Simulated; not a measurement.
# NaNiO2: which magnetic order is lowest, part 2 of 2

Aim: find out whether NaNiO2 carries moments, and which collinear order costs least.

Plane-wave spin-polarised DFT; first run at PBE with U = 6 eV on Ni d; each input names its own settings.

So far, largest site moment (μB): step 2 (order 1, typed as ferro +) 1.18; step 3 (start 2: antiferro q=(1/2,1/2,0) +−) 1.18; step 4 (start 3: antiferro q=(0,0,1/2) +−) 1.17.

### Step 5. Order 4, typed as antiferro q=(0,1/2,0) +−

Level of this step: PBE with U = 6 eV on Ni d; plane-wave spin-polarised DFT, collinear, PAW, self-consistent single point; PAW set soft_1.

The shells start from the occupation matrices of the lowest run so far, in the hope that the orders share one orbital state.

This order needs a doubled cell of 8 atoms.

This run holds the same structure in another cell (b 3.024 → 6.049 Å, c 11.180 → 5.590 Å).

Input file input.yaml:

```yaml
crystal:
  lattice:
    - [2.665, -1.43, 0.0]
    - [5.33, 2.86, 0.0]
    - [-1.9576592612, 0.0, 5.2359975379]
  atoms:
    - { symbol: Na, position: [0.5, 0.25, 0.5] }
    - { symbol: Na, position: [0.5, 0.75, 0.5] }
    - { symbol: Ni, position: [0.0, 0.0, 0.0], spin: 2.0 }
    - { symbol: Ni, position: [0.0, 0.5, 0.0], spin: -2.0 }
    - { symbol: O, position: [0.278, 0.139, 0.795] }
    - { symbol: O, position: [0.278, 0.639, 0.795] }
    - { symbol: O, position: [0.722, 0.361, 0.205] }
    - { symbol: O, position: [0.722, 0.861, 0.205] }
magnetization:
  spin_polarized: true
kpoints:
  mp_grid: { grid: [10, 5, 4] }
hamiltonian:
  xc: pbe
  hubbard:
    occupation_matrices:
      a1_more:
        matrix:
          - [0.9976, -0.0011, 0.0, -0.0003, 0.0]
          - [-0.0011, 0.9925, 0.0, -0.0036, 0.0]
          - [0.0, 0.0, 0.8338, 0.0, 0.1073]
          - [-0.0003, -0.0036, 0.0, 0.9948, 0.0]
          - [0.0, 0.0, 0.1073, 0.0, 0.9276]
      a1_less:
        matrix:
          - [0.9953, 0.0322, 0.0, 0.0258, 0.0]
          - [0.0322, 0.5182, 0.0, -0.3825, 0.0]
          - [0.0, 0.0, 0.5704, 0.0, 0.3058]
          - [0.0258, -0.3825, 0.0, 0.6928, 0.0]
          - [0.0, 0.0, 0.3058, 0.0, 0.7786]
    sites:
      - { site: 2, l: d, u_eff: 6.0, starting_ns: [{ spin: up, occupation_matrix: a1_more }, { spin: down, occupation_matrix: a1_less }] }
      - { site: 3, l: d, u_eff: 6.0, starting_ns: [{ spin: up, occupation_matrix: a1_less }, { spin: down, occupation_matrix: a1_more }] }
    projectors: ortho-atomic
  pseudopotentials: { kind: paw, paw: { folder: soft_1 } }
scf:
  occupations: { method: fermi_dirac, width: 0.05 }
  lower_state_search: "off"
checkpoint:
  write: ground.run
  compress: false
  write_wavefunctions: false
  write_every: 100000
```

Command:

```console
dft run input.yaml --threads 4 --pin off --max-ram 8192MiB --backend cpu --events-out ev --progress --plain --runs-dir out
```

Numbers of over 12 decimals in the logs are rounded to 6 here.

Output:

```text
[...]
Crystal: 8 atoms, lattice volume = 79.816 Å³
Basis set: ecut = 420 eV, 1561 PW (Γ)
Bands: 50, of which v1, the nominal top of the filled ones, is band 39 counted from 1 (38 counted from 0)
Symmetry: 2 space group operations
[...]
k-points: 102 of 200
[...]
Starting moments: Σ|m| = 4 μB on 2 of 8 sites
[...]
Free energy (F): -16916.601773 eV
[...]
Internal energy: -16916.597026 eV  (E = F + TS)
E sigma→0 (E₀):  -16916.599400 eV
Entropy (-TS):   -0.004747 eV (-0.593 meV/atom)
Fermi energy:    8.803193 eV
[...]
--- Specified on-site occupations, and those of the state reported ---
  electrons in the specified blocks: 16.6032 specified, 16.6114 found
[...]
Occupation matrices written to <dir>
[key lines of the parts left out:]
SCF converged after 20 iterations
Magnetization: 0.0000 μB (39.0000 up, 39.0000 down)
```

Run time: 17 s. Hardware: 4 threads of Arm Neoverse V2, shared host; peak memory 0.86 GiB; 68 s of CPU time.

The program warns that the typed orbital occupations were not kept in this run.

The run ends antiferromagnetic, with moments up to 1.14 μB, 3.19 meV an atom above the first run in free energy.

### Step 6. The states side by side

Lowest of the starts tried; no proof of the ground state. Ranking, by row:

```csv
typed order,final state,order kept,energy over the lowest (meV an atom),energy (meV a magnetic atom),largest moment (μB),net moment (μB a cell),atoms
ferro +,ferromagnetic,yes,0,0,1.181,1,4
"antiferro q=(1/2,1/2,0) +-",antiferromagnetic,yes,0.195,0.78,1.175,0,8
"antiferro q=(0,0,1/2) +-",antiferromagnetic,yes,0.748,2.993,1.174,0,8
"antiferro q=(0,1/2,0) +-",antiferromagnetic,yes,3.193,12.77,1.142,0,8
```

### Step 7. Check by the couplings

Couplings from a run on the lowest state (constrained moments), the nearest shells, then any above a tenth of the largest J:

```
 pair  distance (Å)  mean J (meV)  range within the shell (meV)
Ni–Ni          2.86          2.52                             0
Ni–Ni          3.02         0.274                             0
Ni–Ni          5.05        0.0843                             0
Ni–Ni          5.33        0.0184                             0
Ni–Ni          5.47        0.0403                             0
Ni–Ni          5.59       -0.0062                             0
Ni–Ni          5.72         0.529                             0
Ni–Ni          6.05          1.18                             0
```

With E = −Σ J e·e over ordered pairs, summed pair by pair out to 11.54 Å, the orders cost (meV a magnetic atom):

```
               typed order  self-consistent  from the couplings
                   ferro +              0.0                 0.0
antiferro q=(1/2,1/2,0) +-              0.8                 4.3
  antiferro q=(0,0,1/2) +-              3.0                 3.2
  antiferro q=(0,1/2,0) +-             12.8                14.6
```

### Step 8. Summary of results

| Quantity | Value |
| --- | --- |
| lowest state found | ferromagnetic (typed ferro +) |
| largest site moment in that state | 1.18 μB |
| net moment a cell in that state | 1 μB |
| next state | antiferromagnetic, 0.780 meV a magnetic atom higher |

In words: Of the runs that finished, the ferromagnetic state from the start «ferro +» lies lowest, with moments up to 1.18 μB, 0.78 meV a magnetic atom below the next, an antiferromagnetic state. The two lowest states lie so close that the mesh, the functional or spin–orbit coupling could swap them. The moments on Ni change by no more than 4 % between the orders, so they keep their size. Some runs did not keep the orbital occupations they were started from; how far that moves their energies was not tested. The couplings rank the orders otherwise than the self-consistent runs; why was not tested. The smearing matters: by the energies extrapolated to zero width, «antiferro q=(1/2,1/2,0) +−» would come first. These are free energies at a smearing of 0.05 eV; extrapolated to zero width the step to the next state is -0.414 meV a magnetic atom.

Caveats: Only free energies at a smearing of 0.05 eV are compared; with states at the Fermi level the differences shift at zero width. Only 4 distinct collinear end states were compared; further patterns, canted and longer-period orders are not in the ranking. Computed site moments are spin alone, inside a sphere; measured ones hold the orbital part as well. The cell is a database entry; whether it is the phase that this substance takes at low temperature was not checked, so the results belong to this structure alone. This state has no gap, for one spin at least. Whether the real crystal is a metal was not checked: correlation or a distortion that this level or cell lacks can open a gap in such compounds, and a U can create order in a metal.

Comparison with the measured values:

| quantity | measured | PBE with U = 6 eV on Ni d |
| --- | --- | --- |
| moment (Ni) (μB) | 1 | 1.18 (+18.1 %) |

Measured values from arxiv:cond-mat/0409727 (2004).

**Verdict.** The moment is off by +18.1 %. No cell relaxation is part of this session.

[Logs and program files are shortened in this print: banners, set-up blocks, solver, clock and traceback lines can be left out without a mark of their own.]

[Logs are printed without paths, hosts, clocks, repeated set-up lines and the standing remarks that a program may print on its own settings, such as how far it seeks lower states.]

[Hosts, paths, dates, database ids (printed as entryN), source tags and the programs' standing remarks are cut or masked in the printed files.]

[Where a cell is said to come from a database of computed structures, the database is the Materials Project.]
